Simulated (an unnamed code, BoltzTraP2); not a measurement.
# RbCl: band edges, effective masses and transport

Wanted: the gap, valleys, effective masses and constant-relaxation-time transport of RbCl.

Calculated with the unnamed code; DFT LDA, scalar-relativistic, plane waves, PAW.

## 1. The structure

Symmetry: Pm-3m, No. 221, cubic system. The conventional cell has a = 3.936 Å, b = 3.936 Å, c = 3.936 Å, α = 90.00°, β = 90.00°, γ = 90.00°. Rb has 8 Cl at 3.41 Å nearest. Nearest to Cl lie 8 Rb at 3.41 Å. Farther neighbours and most contacts between anions are not listed.

## 2. A first look on a coarse mesh

A coarse mesh with broad smearing shows cheaply whether there is a gap and how far the cell is from rest. The later settings follow from it.

The input, input.yaml:

```yaml
crystal:
  lattice:
    - [3.935971, 0.0, 0.0]
    - [0.0, 3.935971, 0.0]
    - [0.0, 0.0, 3.935971]
  atoms:
    - { symbol: Rb, position: [0.0, 0.0, 0.0] }
    - { symbol: Cl, position: [0.5, 0.5, 0.5] }
kpoints:
  mp_grid: { grid: [4, 4, 4] }
hamiltonian:
  xc: lda
scf:
  occupations: { method: gaussian, width: 0.1 }
output:
  forces: true
  stress: true
  eigenvalues: true
```

Command:

```
$ dft run input.yaml --threads 2 --pin off --max-ram 5120MiB --backend cpu --events-out ev --progress --plain --runs-dir out
```

Numbers of over 12 decimals in the logs are rounded to 6 here.

Output:

```text
Engine: dft, aarch64-unknown-linux-gnu
Pseudopotentials: kind: paw
Pseudopotential: Rb, paw, valence charge 9, recommended cutoff 420 eV (normal), Rb.paw
Pseudopotential: Cl, paw, valence charge 7, recommended cutoff 420 eV (normal), Cl.paw
Functional definition: SPW92
  exchange = slater_x
  correlation = pw_c
Crystal: 2 atoms, lattice volume = 60.976 Å³
Basis set: ecut = 420 eV, 1213 PW (Γ)
Bands: 12, of which v1, the nominal top of the filled ones, is band 8 counted from 1 (7 counted from 0)
Symmetry: 48 space group operations
Space group: Pm-3m (ITA 221), of the structure as read, at distance tolerance 3.9e-5 Å
k-points: 10 of 64
Non-local potential: Rb, projectors of the file, l = 0: 3, l = 1: 2, l = 2: 2
Non-local potential: Cl, projectors of the file, l = 0: 2, l = 1: 2, l = 2: 2
PAW form: soft (Blöchl's): semilocal exchange-correlation on the pseudo side does not see the compensation charge
PAW frozen core: Rb, regenerated for the run's functional, and the local potential with it (the file was generated under x = pbe(κ = 0.804, μ = 0.219515), c = pbe(β = 0.066725))
PAW frozen core: Cl, regenerated for the run's functional, and the local potential with it (the file was generated under x = pbe(κ = 0.804, μ = 0.219515), c = pbe(β = 0.066725))
PAW one-centre angular grid: Rb, 110 points (default); XC on 64 Gauss nodes
PAW one-centre angular grid: Cl, 110 points (default); XC on 64 Gauss nodes
Initial density: superposition of atomic densities (neutral atoms: chi_scale 0, normalization atom), corrected by the library's trained network
Initial wavefunctions: pseudopotential atomic-orbital guess
Functional: x = slater, c = lda
SCF iter   1: F=—  HF=-4218.702273 eV  |F-HF|=—  |Δ(HF+E_count)|=         —  Δρ=5.94e-3  dr2=2.29e-2  ethr=1.77e-3  ⟨swp⟩=7.7  Hψ=826  notcnv=0
preconditioner: auto → none  [insulator: Δε(μ)=4.383 eV  Ē_g=13.578 eV  σ=0.100 eV  W_gap=1.00  n_scr=6 (ndim 8)  ℏωp=17.8 eV  f_vac=0.000  D(μ)=0.00/eV (n_scr^D=0)  ε∞_Penn≈2.7]
SCF iter   2: F=—  HF=-4218.694966 eV  |F-HF|=—  |Δ(HF+E_count)|=   7.31e-3  Δρ=2.65e-3  dr2=2.05e-3  ethr=1.43e-4  ⟨swp⟩=2.2  Hψ=243  notcnv=0
SCF iter   3: F=—  HF=-4218.694518 eV  |F-HF|=—  |Δ(HF+E_count)|=   4.48e-4  Δρ=9.85e-4  dr2=3.57e-4  ethr=1.28e-5  ⟨swp⟩=2.3  Hψ=182  notcnv=0
SCF iter   4: F=—  HF=-4218.694435 eV  |F-HF|=—  |Δ(HF+E_count)|=   8.31e-5  Δρ=6.87e-5  dr2=3.10e-6  ethr=2.23e-6  ⟨swp⟩=2.0  Hψ=155  notcnv=0
SCF iter   5: F=—  HF=-4218.694428 eV  |F-HF|=—  |Δ(HF+E_count)|=   6.47e-6  Δρ=3.17e-5  dr2=1.01e-6  ethr=1.94e-8  ⟨swp⟩=2.0  Hψ=199  notcnv=0
SCF iter   6: F=-4218.694428 eV  HF=-4218.694428 eV  |F-HF|=8.15e-8  |Δ(HF+E_count)|=   3.14e-7  Δρ=1.01e-5  dr2=9.80e-8  ethr=6.25e-10  ⟨swp⟩=4.2  Hψ=620  notcnv=0
SCF 1 converged in 6 iterations: F = -4218.694428 eV  dr2 = 9.80e-8
  greatest PAW one-centre occupation: 0.973 electrons in one spin orbital (limit 2), on the Rb atom at site 0 (counted from 0), in its partial waves of l = 0
SCF converged after 6 iterations
Free energy (F): -4218.694428 eV
Harris-Foulkes:  -4218.694428 eV  (|F-HF|=8.15e-8)
Internal energy: -4218.694428 eV  (E = F + TS)
E sigma→0 (E₀):  -4218.694428 eV
Fermi energy:    4.608041 eV
--- Per-component energies (eV) ---
  E_band       = -91.085389
  E_kinetic    = 354.001318
  E_local      = -717.594008  (includes V_loc(G=0)·N_el)
  E_nonlocal   = 207.411001
  E_hartree    = 180.756321
  E_xc         = -235.376473
  E_vxc        = -258.367788  (∫ρ·V_xc dr)
  E_paw        = -3148.809624  (= ΣΔE_a)
  E_vpaw       = -38.052198  (= ΣTr[D̂ρ^β])
  E_aug_tail   = 0.000098  (compensation charges beyond the density's cutoff)
  E_ewald      = -859.544814
  E_core_change = 0.461751  (= ΣΔE_core)
  E_smearing   = -0.000000  (= −TS)
  E_closure    = -0.000000  (closes the sum)
  Σ components = -4218.694428   (vs F -4218.694428, Δ=0.00e0)
--- Forces (eV/Å), atoms counted from 1 ---
  atom   1  Rb     0.00000000     0.00000000     0.00000000
  atom   2  Cl     0.00000000     0.00000000    -0.00000000
  max |Σ_I F_I| component: 7.43e-30 eV/Å
--- Stress (GPa, compression-positive) ---
       -2.323357       0.000000       0.000000
       -0.000000      -2.323357       0.000000
        0.000000      -0.000000      -2.323357
  P = ⅓ Tr σ = -2.3234 GPa (-23.234 kbar)
--- Band table (eV; the first three rows and the last of 10) ---
  k-point 0: bands = [... 4 lower, -6.0455, 2.2497, 2.2497, 2.2497, 6.8680, 8.2704, 8.2704, 13.1717]
  k-point 1: bands = [... 4 lower, -6.0086, 1.3909, 2.1929, 2.1929, 8.2171, 8.7621, 9.4946, 12.8687]
  k-point 2: bands = [... 4 lower, -5.9710, 0.7383, 2.1327, 2.1327, 9.6314, 10.1526, 10.3119, 11.8145]
  k-point 9: bands = [... 4 lower, -6.3876, 1.0714, 1.0714, 1.0714, 11.6531, 11.6531, 11.6531, 11.8780]
```

Run time: 0.38 s. Hardware: 2 threads of Arm Neoverse V2, shared host; peak memory 0.26 GiB; 0.65 s of CPU time.

In the SCF lines HF is the Harris–Foulkes energy and dr2 the Hartree energy of the density residual, in eV; the loop may stop once dr2 is under the threshold and the program's other checks hold. Hψ counts applications of the Hamiltonian.

A gap read on the k-mesh alone can miss the band edges.

This step gave:

```
free energy                         : -4218.6944 eV
pressure                            : -2.323 GPa
energy per atom                     : -2109.3472 eV
volume per atom                     : 30.49 Å³
VBM k                               : 0, -0.5, -0.5
CBM k                               : 0, 0, 0
gap on the ground-state mesh        : 4.522 eV
direct gap on the ground-state mesh : 4.618 eV
```

The cell starts stretched (-2.3 GPa), and the mesh shows a gap of 4.52 eV.

## 3. Relaxation

Band edges move by tens of meV for each per cent of volume, so cell and ions are relaxed before anything is read from the bands.

input.yaml, the sections that differ from step 2:

```yaml
kpoints:
  mp_grid: { grid: [6, 6, 6] }
scf:
  occupations: { method: gaussian, width: 0.02 }
relax:
  adjacent_minimum: "off"
  f_tol: 0.005
  max_steps: 80
  cell: { stress_tol: 0.05 }
# crystal, hamiltonian, output: as in step 2
```

Output:

```text
[...]
Crystal: 2 atoms, lattice volume = 60.976 Å³
Basis set: ecut = 420 eV, 1213 PW (Γ)
Bands: 12, of which v1, the nominal top of the filled ones, is band 8 counted from 1 (7 counted from 0)
Symmetry: 48 space group operations
[...]
k-points: 20 of 216
[...]
SCF iter   1: F=—  HF=-4218.703928 eV  |F-HF|=—  |Δ(HF+E_count)|=         —  Δρ=6.25e-3  dr2=2.74e-2  ethr=1.77e-3  ⟨swp⟩=8.4  Hψ=1720  notcnv=0
[...]
SCF iter   6: F=-4218.695969 eV  HF=-4218.695969 eV  |F-HF|=3.43e-10  |Δ(HF+E_count)|=   1.01e-8  Δρ=3.22e-6  dr2=1.62e-9  ethr=1.54e-10  ⟨swp⟩=2.9  Hψ=920  notcnv=0
SCF 1 converged in 6 iterations: F = -4218.695969 eV  dr2 = 1.62e-9
[...]
relax step   1: F+E_penalty+E_count = -4218.69596853 eV  Δ(F+E_penalty+E_count) = +0.000e0 eV  max|allowed force component| = 6.015e-30 eV/Å  Δτ_max = 0.0000 Å  P = -2.336 GPa  Ω = 60.976 Å³  (6 SCF iters, dr2 threshold 1.00e-7 eV, accepted)
Crystal: 2 atoms, lattice volume = 57.572 Å³
Basis set: ecut = 420 eV, 1141 PW (Γ)
[...]
iter 1 solved again at ethr=1.53e-5 eV; its pass at ethr=3.10e-3 eV (dr2=2.45e-3 eV) is discarded
[...]
SCF iter   5: F=-4218.736158 eV  HF=-4218.736158 eV  |F-HF|=7.88e-9  |Δ(HF+E_count)|=   4.26e-7  Δρ=7.39e-6  dr2=1.64e-8  ethr=1.25e-9  ⟨swp⟩=6.8  Hψ=1314  notcnv=0
SCF 2 converged in 5 iterations: F = -4218.736158 eV  dr2 = 1.64e-8
relax step   2: F+E_penalty+E_count = -4218.73615780 eV  Δ(F+E_penalty+E_count) = -4.019e-2 eV  max|allowed force component| = 1.054e-29 eV/Å  Δτ_max = 0.0000 Å  P = -1.380 GPa  Ω = 57.572 Å³  energy of the carried Pulay correction = +4.724e-5 eV  (5 SCF iters, dr2 threshold 2.00e-7 eV, accepted)
Crystal: 2 atoms, lattice volume = 53.282 Å³
Basis set: ecut = 420 eV, 1021 PW (Γ)
[...]
SCF iter   6: F=-4218.750104 eV  HF=-4218.750104 eV  |F-HF|=2.39e-9  |Δ(HF+E_count)|=   1.20e-7  Δρ=3.24e-6  dr2=4.80e-9  ethr=1.25e-9  ⟨swp⟩=5.5  Hψ=1184  notcnv=0
SCF 3 converged in 6 iterations: F = -4218.750104 eV  dr2 = 4.80e-9
relax step   3: F+E_penalty+E_count = -4218.75010353 eV  Δ(F+E_penalty+E_count) = -1.395e-2 eV  max|allowed force component| = 2.268e-30 eV/Å  Δτ_max = 0.0000 Å  P = +0.493 GPa  Ω = 53.282 Å³  energy of the carried Pulay correction = +1.108e-4 eV  (6 SCF iters, dr2 threshold 2.00e-7 eV, accepted)
[...]
relax step   4: F+E_penalty+E_count = -4218.75151748 eV  Δ(F+E_penalty+E_count) = -1.414e-3 eV  max|allowed force component| = 8.875e-31 eV/Å  Δτ_max = 0.0000 Å  P = +0.008 GPa  Ω = 54.211 Å³  energy of the carried Pulay correction = +9.662e-5 eV  (4 SCF iters, dr2 threshold 2.00e-7 eV, accepted)
[...]
SCF iter   5: F=-4218.751426 eV  HF=-4218.751426 eV  |F-HF|=0.00e0  |Δ(HF+E_count)|=  9.09e-13  Δρ=1.28e-7  dr2=2.72e-12  ethr=1.00e-12  ⟨swp⟩=6.1  Hψ=1045  notcnv=0
SCF 5 converged in 5 iterations: F = -4218.751426 eV  dr2 = 2.72e-12
relax step   5: F+E_penalty+E_count = -4218.75142555 eV  Δ(F+E_penalty+E_count) = +9.193e-5 eV  max|allowed force component| = 9.039e-31 eV/Å  Δτ_max = 0.0000 Å  P = +0.008 GPa  Ω = 54.211 Å³  stress off target by 7.74e-3 GPa  SCF on the basis re-selected at this cell (its energy is not comparable with the rows above)  (5 SCF iters)
basis re-selected at this cell: Δ(F+E_penalty+E_count) = +9.193e-5 eV, ΔP = -0.000 GPa vs the last step (what re-selecting the basis moved, of the pressure what is left beyond the Pulay correction that the steps carried, after the strain that the cell walked since its last selection, with what the two solves' SCF thresholds leave and, on support functions, any second-order correction that the steps lacked; it is no m [...]
SCF converged after 5 iterations
Free energy (F): -4218.751426 eV
[...]
Internal energy: -4218.751426 eV  (E = F + TS)
E sigma→0 (E₀):  -4218.751426 eV
Fermi energy:    5.924956 eV
[...]
--- Stress (GPa, compression-positive) ---
        0.007742       0.000000      -0.000000
        0.000000       0.007742       0.000000
       -0.000000       0.000000       0.007742
  P = ⅓ Tr σ = 0.0077 GPa (0.077 kbar)
--- Band table (eV; the first three rows and the last of 20) ---
  k-point 0: bands = [... 4 lower, -4.7975, 3.3015, 3.3015, 3.3015, 8.4765, 9.1777, 9.1777, 14.5799]
  k-point 1: bands = [... 4 lower, -4.7694, 2.7377, 3.2538, 3.2538, 9.2266, 9.4251, 9.9217, 14.4002]
  k-point 2: bands = [... 4 lower, -4.7122, 1.8569, 3.1542, 3.1542, 10.1132, 10.7764, 11.4639, 13.9687]
  k-point 19: bands = [... 4 lower, -5.2562, 1.8056, 1.8056, 1.8056, 13.2524, 13.2524, 13.2524, 13.5354]
--- Relaxed structure (4 steps of the walk, 4 accepted, 1 SCFs on fresh bases) ---
  F+E_penalty+E_count = -4218.75142555 eV   max|allowed force component| = 9.039e-31 eV/Å   (the final SCF, on the basis selected at the relaxed cell)
  cell:  # Å, volume = 54.2112 Å³
    - [3.784684, 0, 0]
    - [0, 3.784684, 0]
    - [0, 0, 3.784684]
  atoms:
    - { symbol: Rb, position: [0, 0, 0] }
    - { symbol: Cl, position: [0.5, 0.5, 0.5] }
```

Wall time 2.6 s (2 threads); peak memory 0.29 GiB.

The steps of the relaxation:

```csv
step,energy less that of the first step (eV),largest force component (eV/Å),pressure (GPa),volume (Å³)
1,0.0000,0.0000,-2.34,60.98
2,-0.0402,0.0000,-1.38,57.57
3,-0.0541,0.0000,0.49,53.28
4,-0.0555,0.0000,0.01,54.21
5*,-0.0555,0.0000,0.01,54.21
```

Relaxation steps marked * repeat the geometry before them on a plane-wave basis chosen anew for their cell, so energy and pressure can jump there.

Forces are held to the 48 operations that the run works with; a distortion that breaks them can't arise in this run.

```csv
"conventional cell, symmetrised",before,after,change
a (Å),3.936,3.785,-3.8 %
b (Å),3.936,3.785,-3.8 %
c (Å),3.936,3.785,-3.8 %
volume (Å³/atom),30.49,27.11,-11.1 %
```

Final coordinates:

```cif
data_structure
_symmetry_space_group_name_H-M 'P 1'
_symmetry_Int_Tables_number 1
_cell_length_a 3.7847
_cell_length_b 3.7847
_cell_length_c 3.7847
_cell_angle_alpha 90.000
_cell_angle_beta 90.000
_cell_angle_gamma 90.000
_cell_volume 54.21
loop_
_atom_site_label
_atom_site_type_symbol
_atom_site_fract_x
_atom_site_fract_y
_atom_site_fract_z
_atom_site_occupancy
Rb1 Rb 0.00000 0.00000 0.00000 1
Cl2 Cl 0.50000 0.50000 0.50000 1
```

This step gave:

| Item | Value |
| --- | --- |
| free energy | -4218.7514 eV |
| pressure | 0.007742 GPa |
| energy per atom | -2109.3757 eV |
| volume per atom | 27.11 Å³ |
| gap on the ground-state mesh | 5.103 eV |
| direct gap on the ground-state mesh | 5.175 eV |

The relaxation ends with a pressure of 0.01 GPa.

## 4. Relaxing the structure

This relaxation starts from the cell in which the run before ended, with a plane-wave basis chosen for that cell.

Changes to input.yaml since step 3:

```diff
@@ -2,5 +2,5 @@
   lattice:
-    - [3.935971, 0.0, 0.0]
-    - [0.0, 3.935971, 0.0]
-    - [0.0, 0.0, 3.935971]
+    - [3.7846844794, 0.0, 0.0]
+    - [0.0, 3.7846844794, 0.0]
+    - [0.0, 0.0, 3.7846844794]
   atoms:
```

Output:

```text
[...]
Crystal: 2 atoms, lattice volume = 54.211 Å³
Basis set: ecut = 420 eV, 1021 PW (Γ)
Bands: 12, of which v1, the nominal top of the filled ones, is band 8 counted from 1 (7 counted from 0)
Symmetry: 48 space group operations
[...]
k-points: 20 of 216
[...]
k-point 19: bands = [... 4 lower, -5.2562, 1.8056, 1.8056, 1.8056, 13.2524, 13.2524, 13.2524, 13.5354]
--- Relaxed structure (1 steps of the walk, 1 accepted, 1 SCFs on fresh bases) ---
[...]
cell:  # Å, volume = 54.2112 Å³
    - [3.7846844794, 0.0, 0.0]
    - [0.0, 3.7846844794, 0.0]
    - [0.0, 0.0, 3.7846844794]
  atoms:
    - { symbol: Rb, position: [0.0, 0.0, 0.0] }
    - { symbol: Cl, position: [0.5, 0.5, 0.5] }
[key lines of the parts left out:]
SCF converged after 4 iterations
Free energy (F): -4218.751426 eV
Fermi energy:    5.924956 eV
P = ⅓ Tr σ = 0.0077 GPa (0.077 kbar)
```

It took 1.1 s on 2 threads; peak memory 0.28 GiB.

Little changed from the start: no atom moved by 0.005 Å and no cell edge by 0.1 %.

Numbers from this step:

| Quantity | Value |
| --- | --- |
| pressure | 0.007741 GPa |

## 5. Tighter thresholds

The runs that follow take small differences, which need a base closer to rest than an ordinary relaxation gives.

input.yaml, the sections that differ from step 4:

```yaml
scf:
  occupations: { method: fixed }
relax:
  adjacent_minimum: "off"
  f_tol: 0.001
  max_steps: 60
  cell: { stress_tol: 0.01 }
# crystal, kpoints, hamiltonian, output: as in step 4
```

Output:

```text
[...]
Crystal: 2 atoms, lattice volume = 54.211 Å³
Basis set: ecut = 420 eV, 1021 PW (Γ)
Bands: 12, of which v1, the nominal top of the filled ones, is band 8 counted from 1 (7 counted from 0)
Symmetry: 48 space group operations
[...]
k-points: 20 of 216
[...]
k-point 19: bands = [... 4 lower, -5.2562, 1.8056, 1.8056, 1.8056, 13.2524, 13.2524, 13.2524, 13.5354]
--- Relaxed structure (1 steps of the walk, 1 accepted, 1 SCFs on fresh bases) ---
[...]
cell:  # Å, volume = 54.2112 Å³
    - [3.7846844794, 0.0, 0.0]
    - [0.0, 3.7846844794, 0.0]
    - [0.0, 0.0, 3.7846844794]
  atoms:
    - { symbol: Rb, position: [0.0, 0.0, 0.0] }
    - { symbol: Cl, position: [0.5, 0.5, 0.5] }
[key lines of the parts left out:]
SCF converged after 5 iterations
Free energy (F): -4218.751426 eV
Fermi energy:    3.373320 eV
P = ⅓ Tr σ = 0.0077 GPa (0.077 kbar)
```

It took 1 s on 2 threads; peak memory 0.28 GiB.

Little changed from the start: no atom moved by 0.005 Å and no cell edge by 0.1 %.

## 6. Band mesh and path

A mesh of 18×18×18 points at fixed density shows where the extrema lie and feeds the interpolation.

input.yaml, the sections that differ from step 5:

```yaml
kpoints:
  mp_grid: { grid: [6, 6, 6] }
  band_path:
    path:
      - [[0.0, 0.0, 0.0], [0.0, 0.5, 0.0], [0.5, 0.5, 0.0], [0.0, 0.0, 0.0], [0.5, 0.5, 0.5], [0.0, 0.5, 0.0]]
      - [[0.5, 0.5, 0.5], [0.5, 0.5, 0.0]]
    npoints: 8
scf:
  occupations: { method: gaussian, width: 0.01 }
  n_extra_bands: 8
output:
  eigenvalues: true
  boltztrap: { nscf_kmesh: [18, 18, 18] }
checkpoint:
  read: start.run
  write: ck
  compress: false
  write_wavefunctions: false
  write_every: 100000
# crystal, hamiltonian: as in step 5
# relax: removed
```

Output:

```text
[...]
Crystal: 2 atoms, lattice volume = 54.211 Å³
Basis set: ecut = 420 eV, 1021 PW (Γ)
Bands: 16, of which v1, the nominal top of the filled ones, is band 8 counted from 1 (7 counted from 0)
Symmetry: 48 space group operations
[...]
k-points: 20 of 216
[...]
SCF iter   2: F=-4218.751426 eV  HF=-4218.751426 eV  |F-HF|=9.09e-13  |Δ(HF+E_count)|=   1.35e-7  Δρ=5.98e-8  dr2=1.49e-12  ethr=1.00e-12  ⟨swp⟩=4.8  Hψ=1122  notcnv=0
SCF 1 converged in 2 iterations: F = -4218.751426 eV  dr2 = 1.49e-12
[...]
NSCF: frozen V_eff on 50 k-points
[...]
SCF converged after 2 iterations
Free energy (F): -4218.751426 eV
[...]
Internal energy: -4218.751426 eV  (E = F + TS)
E sigma→0 (E₀):  -4218.751426 eV
Fermi energy:    5.924924 eV
[...]
--- Band table (eV; the first three rows and the last of 20) ---
  k-point 0: bands = [... 4 lower, -4.7975, 3.3015, 3.3015, 3.3015, 8.4765, 9.1777, 9.1777, 14.5799, ... 4 higher]
  k-point 1: bands = [... 4 lower, -4.7694, 2.7377, 3.2538, 3.2538, 9.2266, 9.4251, 9.9217, 14.4002, ... 4 higher]
  k-point 2: bands = [... 4 lower, -4.7122, 1.8569, 3.1542, 3.1542, 10.1132, 10.7764, 11.4639, 13.9687, ... 4 higher]
  k-point 19: bands = [... 4 lower, -5.2562, 1.8056, 1.8056, 1.8056, 13.2524, 13.2524, 13.2524, 13.5354, ... 4 higher]
```

Elapsed: 3.4 s, on 2 threads; peak memory 0.32 GiB.

Electronic bands along the path, in eV, zero at the Fermi level of the run; v1 is the highest filled band, c1 the lowest empty one:

```csv
point,v3,v2,v1,c1,c2,c3,c4
Γ,-2.62,-2.62,-2.62,2.55,3.25,3.25,8.65
halfway,-3.66,-2.72,-2.72,3.80,4.04,4.76,8.38
X,-4.44,-2.82,-2.82,4.80,5.97,6.16,6.94
halfway,-3.95,-3.19,-2.69,4.29,5.06,6.86,7.12
M,-3.48,-3.48,-2.55,3.39,4.24,6.21,6.21
halfway,-3.67,-3.14,-2.70,4.28,4.62,5.76,7.17
Γ,-2.62,-2.62,-2.62,2.55,3.25,3.25,8.65
halfway,-3.37,-3.33,-3.33,5.59,5.81,5.81,6.38
R,-4.12,-4.12,-4.12,7.33,7.33,7.33,7.61
halfway,-3.85,-3.54,-3.07,5.21,5.58,5.83,7.12
X,-4.44,-2.82,-2.82,4.80,5.97,6.16,6.94
jump to R,-4.12,-4.12,-4.12,7.33,7.33,7.33,7.61
halfway,-3.80,-3.80,-3.43,4.97,5.91,6.44,6.44
M,-3.48,-3.48,-2.55,3.39,4.24,6.21,6.21
```

The electronic bands as a text plot (rows in eV, shown from -4.4 to 6.2 only):

```
    6.0 |     +++++    +                ++       ++++ ++++   +
    5.5 |    + +   +        ++          +++++     ++++++    +
    5.1 |     +     +                 ++            ++++     ++
    4.7 |   ++ +++++ +    +++++       ++                ++     +
    4.2 |  ++++     + ++++ ++++      +                        + +
    3.8 | +++        +    +    +     +                         +
    3.3 |+++          ++++     ++++++                           +
    2.9 |++                     ++ ++
    2.4 |                         +
    2.0 |
    1.5 |
    1.1 |
    0.7 |
    0.2 |
   -0.2 |
   -0.7 |
   -1.1 |
   -1.6 |
   -2.0 |
   -2.4 |**          ******     ***                             *
   -2.9 |************      ******* *****            ******     *
   -3.3 |  *        ***********      ******       ****       ** *
   -3.8 |   **      **    ****            ****   *****     *****
   -4.2 |     ******                         ****     ******
         Γ      X      M          Γ            R        X|R     M
```

The path shows an indirect gap of 5.10 eV (valence top at M, conduction bottom at Γ). The least direct gap is 5.18 eV.

(Part 1 of 2 ends here.)

[Launcher and loader lines and one remark on files are left out of these logs.]

[Logs are printed without paths, hosts, clocks, repeated set-up lines and the standing remarks that a program may print on its own settings, such as how far it seeks lower states.]

[Hosts, paths, dates, database ids (printed as entryN), source tags and the programs' standing remarks are cut or masked in the printed files.]
